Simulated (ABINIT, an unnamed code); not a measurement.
# Sr2TaGaO6 (I4/m): G0W0 with ABINIT, start to end, part 2 of 2

Aim: the G0W0 gap of Sr2TaGaO6 (I4/m) on LDA, step by step.

ABINIT 10.8.3; LDA and many-body steps on it, plane waves. Known limits of the many-body steps: not at the basis limit; no spin-orbit coupling; coarse k mesh.

So far. Step 2 (Ground state): The gap is direct, at Γ. Step 3 (Empty states on the mesh, 2×2×2 mesh, 275 bands): On this mesh the gap is 3.980 eV.

### Step 4. Screening, 2×2×2 mesh, 251 bands, screening to 176.9 eV

The RPA dielectric matrix is built and inverted for each q.

This step: RPA screening on LDA, plane waves, norm-conserving pseudopotentials.

run.abi reads:

```
acell 3*1.0 Angstrom
rprim 
  -2.787695000000 2.787695000000 3.947450000000
  2.787695000000 -2.787695000000 3.947450000000
  2.787695000000 2.787695000000 -3.947450000000
ntypat 4
znucl 38 73 31 8
natom 10
typat 1 1 2 3 4 4 4 4 4 4
xred 
  0.750000000000 0.250000000000 0.500000000000
  0.250000000000 0.750000000000 0.500000000000
  0.500000000000 0.500000000000 0.000000000000
  0.000000000000 0.000000000000 0.000000000000
  0.249900000000 0.249900000000 0.000000000000
  0.750100000000 0.750100000000 0.000000000000
  0.232700000000 0.267100000000 0.499800000000
  0.267100000000 0.767300000000 0.034400000000
  0.767300000000 0.732900000000 0.500200000000
  0.732900000000 0.232700000000 0.965600000000
pp_dirpath "pseudos"
pseudos "Sr.upf, Ta.upf, Ga.upf, O.upf"
ecut 62
ngkpt 2 2 2
nshiftk 1
shiftk 0 0 0
kptopt 1
chksymbreak 0
istwfk *1
occopt 1
irdwfk 1
optdriver 3
nband 251
ecuteps 6.5
inclvkb 2
awtr 1
symchi 1
indata_prefix "in"
outdata_prefix "out"
tmpdata_prefix "tmp"
```

Command:

```bash
$ OMP_NUM_THREADS=1 mpirun -n 16 abinit run.abi > log
```

Numbers of over 12 decimals in the logs are rounded to 6 here.

What it wrote:

```text
.Version 10.8.3 of ABINIT. v10.8.2 released Aug 2026.

 Symmetries : space group I4/m (# 87); Bravais tI (body-center tetrag.)
[... echo of the input left out ...]
== DATASET  1 ==================================================================
-   mpi_nproc: 16, omp_nthreads: 1 (-1 if OMP is not activated)

--- !DatasetInfo
iteration_state: {dtset: 1, }
dimensions: {natom: 10, nkpt: 4, mband: 251, nsppol: 1, nspinor: 1, nspden: 1, mpw: 19339, }
cutoff_energies: {ecut:  62.0, pawecutdg:  -1.0, }
electrons: {nelect:   1.04000000E+02, charge:   0.00000000E+00, occopt:   1.00000000E+00, tsmear:   1.00000000E-02, }

 SCREENING: Calculation of the susceptibility and dielectric matrices

 Based on a program developped by R.W. Godby, V. Olevano, G. Onida, and L. Reining.
 Incorporated in ABINIT by V. Olevano, G.-M. Rignanese, and M. Torrent.
.Using double precision arithmetic ; gwpc =  8

[... cell and pseudopotentials left out ...]
--------------------------------------------------------------------------------

 ==== K-mesh for the wavefunctions ====
 Number of points in the irreducible wedge :     4
[... list of points left out ...]
 Together with  8 symmetry operations and time-reversal symmetry
 yields     8 points in the full Brillouin Zone.

 ==== Q-mesh for the screening function ====
 Number of points in the irreducible wedge :     4
[... list of points left out ...]
 Together with  8 symmetry operations and time-reversal symmetry
 yields     8 points in the full Brillouin Zone.

 setmesh: FFT mesh size selected  =    72x   72x   72
          total number of points  =       373248

 vcoul_init : cutoff-mode = AUXILIARY_FUNCTION
 q-points for optical limit:   1
     1)      0.000010    0.000020    0.000030

- screening: taking advantage of time-reversal symmetry
- Maximum band index for partially occupied states nbvw = 52
- Remaining bands to be divided among processors   nbcw = 199
- Number of bands treated by each node ~12

 Number of electrons calculated from density =  104.0000; Expected =  104.0000
 average of density, n =  0.125594
 r_s =    1.2387
 omega_plasma =   34.1854 [eV]

 calculating chi0 at frequencies [eV] :
  1    0.000000E+00    0.000000E+00
  2    0.000000E+00    3.418538E+01

--------------------------------------------------------------------------------
  q-point number  1        q = ( 0.000000, 0.000000, 0.000000) [r.l.u.]
--------------------------------------------------------------------------------
[... chi0 elements left out ...]
 For q-point:  0.000010 0.000020 0.000030
  dielectric constant =   5.0042
  dielectric constant without local fields =   5.5545

  Average fulfillment of the sum rule on Im[epsilon] for q-point    1 :     53.72  [%]
[... wings left out ...]
  q-point number  2        q = ( 0.500000, 0.000000, 0.000000) [r.l.u.]
--------------------------------------------------------------------------------
[... chi0 elements left out ...]
  Average fulfillment of the sum rule on Im[epsilon] for q-point    2 :     57.74  [%]

 [... 2 further q-points ...]
```

Numbers from this step:

```yaml
eps_infinity_with_local_fields_on_this_mesh_along_the_program_s_q_direction: 5.004
the_same_without_local_fields: 5.554
plasma_frequency: 34.19 eV
plane_waves_in_the_screening_matrix: 645
```

Local fields lower ε∞ by 10 %. On a Γ-centred mesh this coarse the value itself is usually too large, while a short band sum pulls it down.

### Step 5. Self-energy, 2×2×2 mesh, 251 bands, screening to 176.9 eV

The self-energy is evaluated for the states that the input lists, and the levels follow from it, in one-shot runs by the linearised quasiparticle equation.

This step: G0W0 on LDA, plane waves, norm-conserving pseudopotentials.

run.abi: that of step 4 with these lines changed.

```diff
@@ -31,8 +31,15 @@
 irdwfk 1
-optdriver 3
+optdriver 4
 nband 251
+gwcalctyp 0
+ecutsigx 62
+symsigma 1
+nkptgw 1
+kptgw 
+  0.0000000000 0.0000000000 0.0000000000
+bdgw 
+  51 54
 ecuteps 6.5
-inclvkb 2
-awtr 1
-symchi 1
+irdscr 1
+ppmodel 1
 indata_prefix "in"
```

What it wrote:

```text
.Version 10.8.3 of ABINIT. v10.8.2 released Aug 2026.

 Symmetries : space group I4/m (# 87); Bravais tI (body-center tetrag.)
[... echo of the input left out ...]
== DATASET  1 ==================================================================
-   mpi_nproc: 16, omp_nthreads: 1 (-1 if OMP is not activated)

--- !DatasetInfo
iteration_state: {dtset: 1, }
dimensions: {natom: 10, nkpt: 4, mband: 251, nsppol: 1, nspinor: 1, nspden: 1, mpw: 19339, }
cutoff_energies: {ecut:  62.0, pawecutdg:  -1.0, }
electrons: {nelect:   1.04000000E+02, charge:   0.00000000E+00, occopt:   1.00000000E+00, tsmear:   1.00000000E-02, }

 SIGMA: Calculation of the GW corrections

 Based on a program developped by R.W. Godby, V. Olevano, G. Onida, and L. Reining.
 Incorporated in ABINIT by V. Olevano, G.-M. Rignanese, and M. Torrent.
.Using double precision arithmetic ; gwpc =  8

[... cell and pseudopotentials left out ...]
--------------------------------------------------------------------------------

 ==== K-mesh for the wavefunctions ====
 Number of points in the irreducible wedge :     4
[... list of points left out ...]
 Together with  8 symmetry operations and time-reversal symmetry
 yields     8 points in the full Brillouin Zone.

 ==== Q-mesh for screening function ====
 Number of points in the irreducible wedge :     4
[... list of points left out ...]
 Together with  8 symmetry operations and time-reversal symmetry
 yields     8 points in the full Brillouin Zone.

 vcoul_init : cutoff-mode = AUXILIARY_FUNCTION
 q-points for optical limit:   1
     1)      0.000010    0.000020    0.000030
 setmesh: FFT mesh size selected  =   120x  120x  120
          total number of points  =      1728000

 Number of electrons calculated from density =  104.0000; Expected =  104.0000
 average of density, n =  0.125594
 r_s =    1.2387
 omega_plasma =   34.1854 [eV]

 === KS Band Gaps ===
  >>>> For spin  1
   Minimum direct gap =   3.9803 [eV], located at k-point      :   0.0000  0.0000  0.0000
   Fundamental gap    =   3.9803 [eV], Top of valence bands at :   0.0000  0.0000  0.0000
                                       Bottom of conduction at :   0.0000  0.0000  0.0000
 SIGMA fundamental parameters:
 PLASMON POLE MODEL  1
 number of plane-waves for SigmaX                19339
 number of plane-waves for SigmaC and W            645
 number of plane-waves for wavefunctions         19339
 number of bands                                   251
 number of independent spin polarizations            1
 number of spinorial components                      1
 number of k-points in IBZ                           4
 number of q-points in IBZ                           4
 number of symmetry operations                       8
 number of k-points in BZ                            8
 number of q-points in BZ                            8
 number of frequencies for dSigma/dE                 9
 frequency step for dSigma/dE [eV]                0.25
 number of omega for Sigma on real axis              0
 max omega for Sigma on real axis  [eV]           0.00
 zcut for avoiding poles [eV]                     0.10

 EPSILON^-1 parameters (SCR file):
 dimension of the eps^-1 matrix on file            645
 dimension of the eps^-1 matrix used               645
 number of plane-waves for wavefunctions         19339
 number of bands                                   251
 number of q-points in IBZ                           4
 number of frequencies                               2
 number of real frequencies                          1
 number of imag frequencies                          1

 matrix elements of self-energy operator (all in [eV])

 Perturbative Calculation

--- !SelfEnergy_ee
iteration_state: {dtset: 1, }
kpoint     : [   0.000,    0.000,    0.000, ]
spin       : 1
KS_gap     :    3.980
QP_gap     :    5.457
Delta_QP_KS:    1.477
data: !SigmaeeData |
     Band     E0 <VxcDFT>   SigX SigC(E0)      Z dSigC/dE  Sig(E)    E-E0       E
       51   6.480 -19.904 -24.670   4.601   0.794  -0.259 -20.035  -0.131   6.349
       52   6.480 -19.904 -24.670   4.601   0.794  -0.259 -20.035  -0.131   6.349
       53  10.460 -17.219 -12.351  -3.257   0.836  -0.197 -15.873   1.346  11.806
       54  10.460 -17.219 -12.351  -3.257   0.836  -0.197 -15.873   1.346  11.806

== END DATASET(S) ==============================================================
================================================================================

 -outvars: echo values of variables after computation  --------
           etotal      0.0000000000E+00
            nband         251
             nkpt           4
          spgroup          87
 [... the other variables as echoed above ...]

 Calculation completed.
```

This step gave:

```
G0W0 gap on the points computed              : 5.457 eV
starting gap on the mesh                     : 3.980 eV
k of the valence top                         : 0, 0, 0
k of the conduction bottom                   : 0, 0, 0
Z at the valence top                         : 0.794
Z at the conduction bottom                   : 0.836
least direct G0W0 gap on the computed points : 5.457 eV
```

The gap on the mesh goes from 3.98 eV to 5.46 eV, a correction of +1.48 eV.

Limits: finite bands, cutoff and mesh; no spin-orbit coupling; coarse k mesh. v1 is the top filled band, c1 the lowest empty one. The levels before and after the correction (eV, zero at the valence-band top of each column):

```csv
,conduction bottom,valence top
Kohn-Sham,3.98,0.00
G0W0,5.46,0.00
```

```
             level  energy (eV)
Kohn-Sham  Γ v2-v1        0.000
Kohn-Sham  Γ c1-c2        3.980
     G0W0  Γ v2-v1        0.000
     G0W0  Γ c1-c2        5.457
```

### Step 7. Summary of results

```
LDA gap              : 3.98 eV, direct
G0W0 gap on the mesh : 5.46 eV
GW settings          : 2×2×2 mesh, 251 bands, screening to 176.9 eV, Godby-Needs plasmon pole
known limits         : not at the basis limit; no spin-orbit coupling; coarse k mesh
```

In words: G0W0 moves the gap on the mesh from 3.98 eV to 5.46 eV (+1.48 eV), with Z of 0.79 and 0.84 at the edges. Local fields lower the RPA ε∞ on this mesh from 5.55 to 5.00; a Γ-centred mesh this coarse tends to raise both, most where the direct gap is narrow, while a short band sum lowers them. Only 1 of the mesh's irreducible points was corrected, so a valley elsewhere could overtake. Bands and cutoff are finite, so the gap is not at the basis limit. The miss can reach some tenths of an eV and take either sign; the mesh is an error of its own. In the G0W0 run levels were corrected at 1 k point alone, so a gap called «on the mesh» is the least over those, and an edge elsewhere would be missed. The 2×2×2 mesh is coarse for this cell, which bears on the long-range parts of exchange and screening. The many-body steps are scalar-relativistic: spin-orbit coupling is not in them.

[Paths, hosts, dates, memory and timing lines, banners, echoed tables and standing remarks are left out of the program output.]

[Logs are printed without paths, hosts, clocks, repeated set-up lines and the standing remarks that a program may print on its own settings, such as how far it seeks lower states.]

[Runs of the session that timed out or met a known fault of the program may be left out.]

[Hosts, paths, dates, database ids (printed as entryN), source tags and the programs' standing remarks are cut or masked in the printed files.]

[G0W0 gaps are taken among the corrected bands and points alone; a level outside them can change the order at an edge.]

[Where the unnamed code stands beside ABINIT at settings called matched, ABINIT's density can come from a denser mesh and the files from another edition; pairs whose starting gaps differed by over 0.03 eV were left out, so agreement reads better than it is.]
